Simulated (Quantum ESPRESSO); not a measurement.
**GaP (F-43m): converging a phonon run**

Aim: how the phonons of GaP (F-43m) move with one setting, and at what cost.

Method: DFT LDA, scalar-relativistic, plane waves, PseudoDojo norm-conserving pseudopotentials, in Quantum ESPRESSO 7.5.

**Measured values to reproduce.**

For GaP, zinc blende (literature value (Refs. 34, 36)), “Temperature dependence of the optical phonon reflection band in GaP” (2021, arxiv:2105.06662) quotes earlier work: static dielectric constant (static dielectric constant (paper prints symbol eps_inf but compares …) 11.147 [Literature value printed with the symbol eps_inf, but compared with the static constant …]; Raman mode (TO at Gamma) 367.3 cm⁻¹ at 300 K; infrared mode (TO at Gamma) 366.3 ± 0.3 cm⁻¹ at 300 K.

Most raw output is cut from this account.

## (1) The starting structure

It takes space group F-43m (No. 216, cubic). Conventional cell: a = 5.451 Å, b = 5.451 Å, c = 5.451 Å, α = 90.00°, β = 90.00°, γ = 90.00°. Nearest to Ga lie 4 P at 2.36 Å. Nearest to P lie 4 Ga at 2.36 Å. Farther neighbours are not listed.

Structure file:

```
Ga P
1.0
    -2.72525    0.00000    2.72525
     0.00000    2.72525    2.72525
    -2.72525    2.72525    0.00000
Ga P
1 1
Direct
  0.00000 0.00000 0.00000
  0.25000 0.25000 0.25000
```

## (2) A first look

Before anything dear is run, a loose run with smearing shows whether this is a metal and how far the cell is from rest.

Input file probe.in:

```
&control
   calculation = 'scf'
   prefix = 'x'
   outdir = './tmp'
   pseudo_dir = './pseudo'
   tprnfor = .true.
   tstress = .true.
   verbosity = 'high'
/
&system
   ibrav = 2
   celldm(1) = 10.29995224
   nat = 2
   ntyp = 2
   ecutwfc = 80.0
   occupations = 'smearing'
   smearing = 'gaussian'
   degauss = 0.01
/
&electrons
   conv_thr = 1.0d-07
   mixing_beta = 0.7
   electron_maxstep = 100
/
ATOMIC_SPECIES
 Ga     69.7230  Ga.upf
 P      30.9738  P.upf
ATOMIC_POSITIONS crystal
 Ga     0.000000000   0.000000000   0.000000000
 P      0.250000000   0.250000000   0.250000000
K_POINTS automatic
 6 6 6 0 0 0
```

On the command line:

```console
$ OMP_NUM_THREADS=1 mpirun -n 8 pw.x -nk 8 -in probe.in > probe.out
```

Wall time 4 s (8 MPI ranks of Intel Xeon at 2.70GHz, shared host).

Numbers from this step:

- volume per atom: 20.24 Å³
- pressure: -2.907 GPa
- gap on the k-mesh: 1.498 eV

A gap of 1.5 eV opens on this mesh, so the crystal is taken as an insulator; the start stands at -2.9 GPa.

## (3) Relaxing the cell and atoms

The harmonic expansion starts where the forces on the atoms vanish, and stress shifts the frequencies, so cell and atoms are relaxed with tight thresholds.

Input file relax.in:

```
&control
   calculation = 'vc-relax'
   prefix = 'x'
   outdir = './tmp'
   pseudo_dir = './pseudo'
   tprnfor = .true.
   tstress = .true.
   forc_conv_thr = 2.0d-05
   etot_conv_thr = 1.0d-07
   nstep = 40
/
&system
   ibrav = 2
   celldm(1) = 10.29995224
   nat = 2
   ntyp = 2
   ecutwfc = 80.0
   occupations = 'fixed'
   nbnd = 11
/
&electrons
   conv_thr = 1.0d-11
   mixing_beta = 0.7
   electron_maxstep = 100
/
&ions
/
&cell
   press_conv_thr = 0.2
/
ATOMIC_SPECIES
 Ga     69.7230  Ga.upf
 P      30.9738  P.upf
ATOMIC_POSITIONS crystal
 Ga     0.000000000   0.000000000   0.000000000
 P      0.250000000   0.250000000   0.250000000
K_POINTS automatic
 10 10 10 0 0 0
```

On the command line:

```console
$ OMP_NUM_THREADS=1 mpirun -n 8 pw.x -nk 8 -in relax.in > relax.out
```

Elapsed: 46 s, on 8 MPI ranks.

Relaxation path:

```csv
step,energy less that of the first step (eV),largest force (eV/Å),pressure (GPa),volume (Å³)
1,0.0000,0.0000,-2.93,40.48
2,-0.0088,0.0000,-1.73,39.88
3,-0.0131,0.0000,0.11,39.04
4,-0.0131,0.0000,0.00,39.09
5,-0.0131,0.0000,0.00,39.09
6,-0.0130,0.0000,-0.02,39.09
```

| conventional cell, symmetrised | before | after | change |
| --- | --- | --- | --- |
| a (Å) | 5.451 | 5.387 | -1.2 % |
| b (Å) | 5.451 | 5.387 | -1.2 % |
| c (Å) | 5.451 | 5.387 | -1.2 % |
| volume (Å³/atom) | 20.24 | 19.54 | -3.4 % |

The relaxed structure:

```
CELL_PARAMETERS angstrom
-2.69367 0.00000 2.69367
0.00000 2.69367 2.69367
-2.69367 2.69367 0.00000
ATOMIC_POSITIONS crystal
Ga 0.00000 0.00000 0.00000
P 0.25000 0.25000 0.25000
```

The last row of the table of steps is pw.x's closing run on a basis chosen anew for the final cell, so its energy can jump.

Numbers from this step:

```
volume per atom   : 19.54 Å³
pressure          : -0.02 GPa
gap on the k-mesh : 1.406 eV
```

The volume changes by -3.4 % from the cell with which this run began.

## (4) Ground state

The response is built on this ground state, so it is converged far tighter than an energy would need. With a gap, occupations are fixed, which also allows the response to an electric field.

Input file scf.in:

```
&control
   calculation = 'scf'
   prefix = 'x'
   outdir = './tmp'
   pseudo_dir = './pseudo'
   tprnfor = .true.
   tstress = .true.
/
&system
   ibrav = 2
   celldm(1) = 10.18058646
   nat = 2
   ntyp = 2
   ecutwfc = 80.0
   occupations = 'fixed'
   nbnd = 11
/
&electrons
   conv_thr = 1.0d-12
   mixing_beta = 0.7
   electron_maxstep = 100
/
ATOMIC_SPECIES
 Ga     69.7230  Ga.upf
 P      30.9738  P.upf
ATOMIC_POSITIONS crystal
 Ga     0.000000000   0.000000000   0.000000000
 P      0.250000000   0.250000000   0.250000000
K_POINTS automatic
 12 12 12 0 0 0
```

On the command line:

```console
$ OMP_NUM_THREADS=1 mpirun -n 8 pw.x -nk 8 -in scf.in > scf.out
```

It took 13 s on 8 MPI ranks.

Read from the output:

- pressure: -0.019 GPa
- gap on the k-mesh: 1.393 eV

The cell stands at -0.019 GPa, close enough for phonons.

## (5) Zone-centre response

At q = 0 one unit cell holds all displacements; symmetry groups them into irreducible representations that are solved one by one. The response to a field gives ε∞ and the Born charges, which polar modes need.

Input file ph.in:

```
phonons
&inputph
   prefix = 'x'
   outdir = './tmp'
   fildyn = 'g.dyn'
   tr2_ph = 1.0d-18
   epsil = .true.
/
0.000000000000 0.000000000000 0.000000000000
```

On the command line:

```console
$ OMP_NUM_THREADS=1 mpirun -n 8 ph.x -nk 8 -in ph.in > ph.out
```

It took 6.6 min on 8 MPI ranks.

Numbers from this step:

| Property | Result |
| --- | --- |
| miss of the charge sum rule | 0.01061 e |
| largest acoustic frequency at the zone centre before the sum rule | -2.3 cm⁻¹ |
| highest optical zone-centre mode (no LO-TO term) | 365.2 cm⁻¹ |
| lowest optical zone-centre mode | 365.2 cm⁻¹ |
| mean high-frequency dielectric constant | 10.79 |
| largest Born charge in size (third of the trace) | 2.056 e |

Born charge (rows field, columns displacement), before the sum rule (e), principal values of the symmetric part by kind of site:

| atom | atoms with these values | low | middle | high | mean |
| --- | --- | --- | --- | --- | --- |
| Ga1 | 1 | 2.05 | 2.05 | 2.05 | 2.05 |
| P2 | 1 | -2.06 | -2.06 | -2.06 | -2.06 |

In full for P2:

```
-2.06  0.00  0.00
 0.00 -2.06  0.00
 0.00  0.00 -2.06
```

High-frequency dielectric tensor:

```
10.79  0.00  0.00
 0.00 10.79  0.00
 0.00  0.00 10.79
```

The acoustic modes at Γ come out as far as 2.3 cm⁻¹ from zero, where they should vanish, a small numerical error; the Born charges miss their sum rule by 0.011 e, which is good.

## (6) Zone-centre analysis

A rigid shift of the crystal must cost nothing, but grids and finite bases break this; the acoustic sum rule is imposed before the matrix is diagonalised again. With Born charges the intensities follow, and the static dielectric tensor.

Input file dynmat.in:

```
&input
   fildyn = 'g.dyn'
   asr = 'simple'
   fileig = 'dynmat.eig'
   lperm = .true.
/
```

On the command line:

```console
$ dynmat.x -in dynmat.in > dynmat.out
```

Wall time 0.75 s (1 thread).

This step gave:

```yaml
mean_static_dielectric_constant: 12.64
```

Unit eigenvectors of the mass-weighted matrix after the sum rule; no LO-TO term. The modes at Γ (shares of kinetic energy by element, %):

```
mode  frequency (cm⁻¹)  symmetry  Ga %  P %
   1               0.0  acoustic    69   31
   2               0.0  acoustic    69   31
   3               0.0  acoustic    69   31
   4             365.2        T2    31   69
   5             365.2        T2    31   69
   6             365.2        T2    31   69
```

Displacements in mode 5 (365.2 cm⁻¹), the largest set to 1:
```
Ga1  0.00  0.00 -0.44
P2   0.00  0.00  1.00
```

Degenerate modes summed, no LO-TO term. Lines of the infrared spectrum (strongest = 100):

| position (cm⁻¹) | lines merged | label | IR intensity, relative |
| --- | --- | --- | --- |
| 365 | 3 | T2 | 100 |

Static dielectric tensor (ions relaxed, fixed cell):

```
12.64  0.00  0.00
 0.00 12.64  0.00
 0.00  0.00 12.64
```

The rule moves no optical mode by more than 0.1 cm⁻¹.

## (7) Modes along a direction of q (1 0 0)

A longitudinal polar mode sets up a macroscopic field that stiffens it; the term hangs on the direction from which q goes to zero.

Input file dynmat.in:

```
&input
   fildyn = 'g.dyn'
   asr = 'simple'
   fileig = 'dynmat.eig'
   q(1) = 1.0
   q(2) = 0.0
   q(3) = 0.0
/
```

On the command line:

```console
$ dynmat.x -in dynmat.in > dynmat.out
```

Elapsed: 0.69 s, on 1 thread.

This step gave:

```
highest mode moved by the LO-TO term : 395.3 cm⁻¹
```

Zone-centre frequencies as printed; negative means imaginary. Modes:

| mode | frequency (cm⁻¹) |
| --- | --- |
| 1 | 0 |
| 2 | 0 |
| 3 | 0 |
| 4 | 365.2 |
| 5 | 365.2 |
| 6 | 395.3 |

The field moves one mode, from 365 to 395 cm⁻¹; the others stay.

## (8) Self-consistent run for the response, cutoff 28 Ry

Energy, stress and frequencies converge at unlike rates, so the cutoff is scanned on the frequencies themselves.

scf.in: that of step 4 with these lines changed.

```diff
@@ -13,3 +13,3 @@
    ntyp = 2
-   ecutwfc = 80.0
+   ecutwfc = 28.0
    occupations = 'fixed'
```

On the command line:

```console
$ OMP_NUM_THREADS=1 mpirun -n 8 pw.x -nk 8 -in scf.in > scf.out
```

It took 3.5 s on 8 MPI ranks.

## (9) Zone-centre response, cutoff 28 Ry

It starts from a fresh copy of the ground state of step 8.

ph.in: that of step 5 with these lines changed.

```diff
@@ -4,3 +4,3 @@
    outdir = './tmp'
-   fildyn = 'g.dyn'
+   fildyn = 's.dyn'
    tr2_ph = 1.0d-18
```

On the command line:

```console
$ OMP_NUM_THREADS=1 mpirun -n 8 ph.x -nk 8 -in ph.in > ph.out
```

It took 38 s on 8 MPI ranks; 5.1 min of CPU time.

## (10) Ground state, cutoff 40 Ry

scf.in: that of step 8 with these lines changed.

```diff
@@ -13,3 +13,3 @@
    ntyp = 2
-   ecutwfc = 28.0
+   ecutwfc = 40.0
    occupations = 'fixed'
```

On the command line:

```console
$ OMP_NUM_THREADS=1 mpirun -n 8 pw.x -nk 8 -in scf.in > scf.out
```

Wall time 5.8 s (8 MPI ranks); 43 s of CPU time.

## (11) Linear response at Γ, cutoff 40 Ry

It starts from a fresh copy of the ground state of step 10.

ph.in is that of step 9.

On the command line:

```console
$ OMP_NUM_THREADS=1 mpirun -n 8 ph.x -nk 8 -in ph.in > ph.out
```

Wall time 90 s (8 MPI ranks).

## (12) Self-consistent run for the response, cutoff 52 Ry

scf.in: that of step 10 with these lines changed.

```diff
@@ -13,3 +13,3 @@
    ntyp = 2
-   ecutwfc = 40.0
+   ecutwfc = 52.0
    occupations = 'fixed'
```

On the command line:

```console
$ OMP_NUM_THREADS=1 mpirun -n 8 pw.x -nk 8 -in scf.in > scf.out
```

Elapsed: 8.3 s, on 8 MPI ranks; 58 s of CPU time.

## (13) Linear response at Γ, cutoff 52 Ry

It starts from a fresh copy of the ground state of step 12.

ph.in is that of step 11.

On the command line:

```console
$ OMP_NUM_THREADS=1 mpirun -n 8 ph.x -nk 8 -in ph.in > ph.out
```

Wall time 2.5 min (8 MPI ranks).

## (14) Self-consistent run for the response, cutoff 64 Ry

scf.in: that of step 12 with these lines changed.

```diff
@@ -13,3 +13,3 @@
    ntyp = 2
-   ecutwfc = 52.0
+   ecutwfc = 64.0
    occupations = 'fixed'
```

On the command line:

```console
$ OMP_NUM_THREADS=1 mpirun -n 8 pw.x -nk 8 -in scf.in > scf.out
```

Wall time 10 s (8 MPI ranks); 78 s of CPU time.

## (15) Linear response at Γ, cutoff 64 Ry

It starts from a fresh copy of the ground state of step 14.

ph.in is that of step 13.

On the command line:

```console
$ OMP_NUM_THREADS=1 mpirun -n 8 ph.x -nk 8 -in ph.in > ph.out
```

The job ended after 3.3 min (8 MPI ranks).

The highest optical mode without the LO-TO term lies at 365.1 cm⁻¹, -0.5 from the run before.

## (16) Zone-centre response, cutoff 80 Ry

It starts from a fresh copy of the ground state of step 4.

ph.in is that of step 15.

Elapsed: 5.6 min, on 8 MPI ranks; 45 min of CPU time.

The highest optical mode without the LO-TO term lies at 365.2 cm⁻¹, +0.1 from the run before.

## (17) Self-consistent run for the response, cutoff 100 Ry

scf.in: that of step 14 with these lines changed.

```diff
@@ -13,3 +13,3 @@
    ntyp = 2
-   ecutwfc = 64.0
+   ecutwfc = 100.0
    occupations = 'fixed'
```

On the command line:

```console
$ OMP_NUM_THREADS=1 mpirun -n 8 pw.x -nk 8 -in scf.in > scf.out
```

Elapsed: 19 s, on 8 MPI ranks.

## (18) Zone-centre response, cutoff 100 Ry

It starts from a fresh copy of the ground state of step 17.

ph.in is that of step 16.

On the command line:

```console
$ OMP_NUM_THREADS=1 mpirun -n 8 ph.x -nk 8 -in ph.in > ph.out
```

The job ended after 5.6 min (8 MPI ranks).

The highest optical mode without the LO-TO term lies at 365.2 cm⁻¹, +0.0 from the run before.

## (19) The series together: ecutwfc

No sum rule. Series, by row:

| ecutwfc (Ry) | mode 1 (cm⁻¹) | mode 2 (cm⁻¹) | mode 3 (cm⁻¹) | mode 4 (cm⁻¹) | mode 5 (cm⁻¹) | mode 6 (cm⁻¹) | mean ε∞ | pressure (GPa) | CPU time (s) |
| --- | --- | --- | --- | --- | --- | --- | --- | --- | --- |
| 28 | -5.37 | -5.37 | -5.37 | 288.6 | 288.6 | 288.6 | 24.17 | -1155 | 330.1 |
| 40 | 2.31 | 2.31 | 2.31 | 368.1 | 368.1 | 368.1 | 11.39 | -546.1 | 750.8 |
| 52 | -3.13 | -3.13 | -3.13 | 365.6 | 365.6 | 365.6 | 10.84 | -121.2 | 1241 |
| 64 | -2.38 | -2.38 | -2.38 | 365.1 | 365.1 | 365.1 | 10.79 | -10.39 | 1636 |
| 80 | -2.3 | -2.3 | -2.3 | 365.2 | 365.2 | 365.2 | 10.79 | -0.02 | 2782 |
| 100 | 2.76 | 2.76 | 2.76 | 365.2 | 365.2 | 365.2 | 10.79 | 0.01 | 2836 |

Shifts of the modes along the series. Table of frequency less that of the tightest run, optical mode 1 by ecutwfc:

```csv
ecutwfc (Ry),"frequency less that of the tightest run, optical mode 1 (cm⁻¹)"
28.0,-76.6
40.0,2.89
52.0,0.4
64.0,-0.07
80.0,-0.02
100.0,0
```

The loosest runs are far off; in its optical modes the run next to the reference lies 0.02 cm⁻¹ from it.

## (20) Ground state, k mesh 2×2×2

scf.in: that of step 17 with these lines changed.

```diff
@@ -13,3 +13,3 @@
    ntyp = 2
-   ecutwfc = 100.0
+   ecutwfc = 80.0
    occupations = 'fixed'
@@ -29,2 +29,2 @@
 K_POINTS automatic
- 12 12 12 0 0 0
+ 2 2 2 0 0 0
```

On the command line:

```console
$ OMP_NUM_THREADS=1 mpirun -n 8 pw.x -nk 2 -in scf.in > scf.out
```

Elapsed: 2.3 s, on 8 MPI ranks.

## (21) Zone-centre response, k mesh 2×2×2

The response is a sum over the zone, so the k mesh is scanned at a fixed cell.

It starts from a fresh copy of the ground state of step 20.

ph.in is that of step 18.

On the command line:

```console
$ OMP_NUM_THREADS=1 mpirun -n 8 ph.x -nk 2 -in ph.in > ph.out
```

The job ended after 32 s (8 MPI ranks).

## (22) Ground state, k mesh 3×3×3

scf.in: that of step 20 with these lines changed.

```diff
@@ -29,2 +29,2 @@
 K_POINTS automatic
- 2 2 2 0 0 0
+ 3 3 3 0 0 0
```

On the command line:

```console
$ OMP_NUM_THREADS=1 mpirun -n 8 pw.x -nk 4 -in scf.in > scf.out
```

The job ended after 2.5 s (8 MPI ranks).

## (23) Linear response at Γ, k mesh 3×3×3

It starts from a fresh copy of the ground state of step 22.

ph.in is that of step 21.

On the command line:

```console
$ OMP_NUM_THREADS=1 mpirun -n 8 ph.x -nk 4 -in ph.in > ph.out
```

The job ended after 33 s (8 MPI ranks; 4.3 min of CPU time).

## (24) Ground state, k mesh 4×4×4

scf.in: that of step 22 with these lines changed.

```diff
@@ -29,2 +29,2 @@
 K_POINTS automatic
- 3 3 3 0 0 0
+ 4 4 4 0 0 0
```

On the command line:

```console
$ OMP_NUM_THREADS=1 mpirun -n 8 pw.x -nk 8 -in scf.in > scf.out
```

It took 3.6 s on 8 MPI ranks.

## (25) Linear response at Γ, k mesh 4×4×4

It starts from a fresh copy of the ground state of step 24.

ph.in is that of step 23.

On the command line:

```console
$ OMP_NUM_THREADS=1 mpirun -n 8 ph.x -nk 8 -in ph.in > ph.out
```

It took 55 s on 8 MPI ranks.

## (26) Self-consistent run for the response, k mesh 6×6×6

scf.in: that of step 24 with these lines changed.

```diff
@@ -29,2 +29,2 @@
 K_POINTS automatic
- 4 4 4 0 0 0
+ 6 6 6 0 0 0
```

On the command line:

```console
$ OMP_NUM_THREADS=1 mpirun -n 8 pw.x -nk 8 -in scf.in > scf.out
```

It took 5 s on 8 MPI ranks.

## (27) Zone-centre response, k mesh 6×6×6

It starts from a fresh copy of the ground state of step 26.

ph.in is that of step 25.

On the command line:

```console
$ OMP_NUM_THREADS=1 mpirun -n 8 ph.x -nk 8 -in ph.in > ph.out
```

The job ended after 85 s (8 MPI ranks; 11 min of CPU time).

## (28) Ground state, k mesh 8×8×8

scf.in: that of step 26 with these lines changed.

```diff
@@ -29,2 +29,2 @@
 K_POINTS automatic
- 6 6 6 0 0 0
+ 8 8 8 0 0 0
```

On the command line:

```console
$ OMP_NUM_THREADS=1 mpirun -n 8 pw.x -nk 8 -in scf.in > scf.out
```

The job ended after 7.4 s (8 MPI ranks; 57 s of CPU time).

## (29) Linear response at Γ, k mesh 8×8×8

It starts from a fresh copy of the ground state of step 28.

ph.in is that of step 27.

On the command line:

```console
$ OMP_NUM_THREADS=1 mpirun -n 8 ph.x -nk 8 -in ph.in > ph.out
```

Wall time 2 min (8 MPI ranks); 16 min of CPU time.

## (30) Zone-centre response, k mesh 12×12×12

It starts from a fresh copy of the ground state of step 4.

ph.in is that of step 29.

The job ended after 4.6 min (8 MPI ranks; 37 min of CPU time).

The highest optical mode without the LO-TO term lies at 365.2 cm⁻¹, -0.1 from the run before.

## (31) Self-consistent run for the response, k mesh 16×16×16

scf.in: that of step 28 with these lines changed.

```diff
@@ -29,2 +29,2 @@
 K_POINTS automatic
- 8 8 8 0 0 0
+ 16 16 16 0 0 0
```

On the command line:

```console
$ OMP_NUM_THREADS=1 mpirun -n 8 pw.x -nk 8 -in scf.in > scf.out
```

It took 26 s on 8 MPI ranks.

## (32) Linear response at Γ, k mesh 16×16×16

It starts from a fresh copy of the ground state of step 31.

ph.in is that of step 30.

On the command line:

```console
$ OMP_NUM_THREADS=1 mpirun -n 8 ph.x -nk 8 -in ph.in > ph.out
```

Run time: 9 min. Hardware: 8 MPI ranks.

The highest optical mode without the LO-TO term lies at 365.2 cm⁻¹, +0.0 from the run before.

## (33) The series together: k divisions

No sum rule. Series, by row:

```
k divisions (longest)  mode 1 (cm⁻¹)  mode 2 (cm⁻¹)  mode 3 (cm⁻¹)  mode 4 (cm⁻¹)  mode 5 (cm⁻¹)  mode 6 (cm⁻¹)  mean ε∞  pressure (GPa)  CPU time (s)
                    2           2.38           2.38           2.38          381.6          381.6          381.6    63.97            7.28         268.9
                    3           1.49           1.49           1.49          371.8          371.8          371.8    30.93            1.64           277
                    4           1.89           1.89           1.89          367.8          367.8          367.8    20.27            0.43         460.2
                    6           1.97           1.97           1.97          365.6          365.6          365.6    13.44            0.01         714.4
                    8           3.29           3.29           3.29          365.3          365.3          365.3    11.59           -0.02          1005
                   12           -2.3           -2.3           -2.3          365.2          365.2          365.2    10.79           -0.02          2296
                   16           2.69           2.69           2.69          365.2          365.2          365.2    10.69           -0.02          4528
```

Shifts of the modes along the series. Frequency less that of the tightest run, optical mode 1 against k divisions:

```
k divisions  frequency less that of the tightest run, optical mode 1 (cm⁻¹)
       2.00                                                            16.4
       3.00                                                             6.6
       4.00                                                            2.68
       6.00                                                            0.48
       8.00                                                            0.12
      12.00                                                               0
      16.00                                                               0
```

The optical modes lie up to 16.4 cm⁻¹ from the reference run of the series, and 0.00 cm⁻¹ in the run next to it. These are the frequencies of ph.x before the sum rule.

## (34) Ground state, ecutrho 320 Ry

scf.in: that of step 31 with these lines changed.

```diff
@@ -29,2 +29,2 @@
 K_POINTS automatic
- 16 16 16 0 0 0
+ 12 12 12 0 0 0
```

On the command line:

```console
$ OMP_NUM_THREADS=1 mpirun -n 8 pw.x -nk 8 -in scf.in > scf.out
```

The job ended after 12 s (8 MPI ranks; 90 s of CPU time).

(Continued in part 2 of 2.)

[Host names and launcher messages were left out of these logs when they were recorded.]

[Logs are printed without paths, hosts, clocks, repeated set-up lines and the standing remarks that a program may print on its own settings, such as how far it seeks lower states.]

[Hosts, paths, dates, database ids (printed as entryN), source tags and the programs' standing remarks are cut or masked in the printed files.]
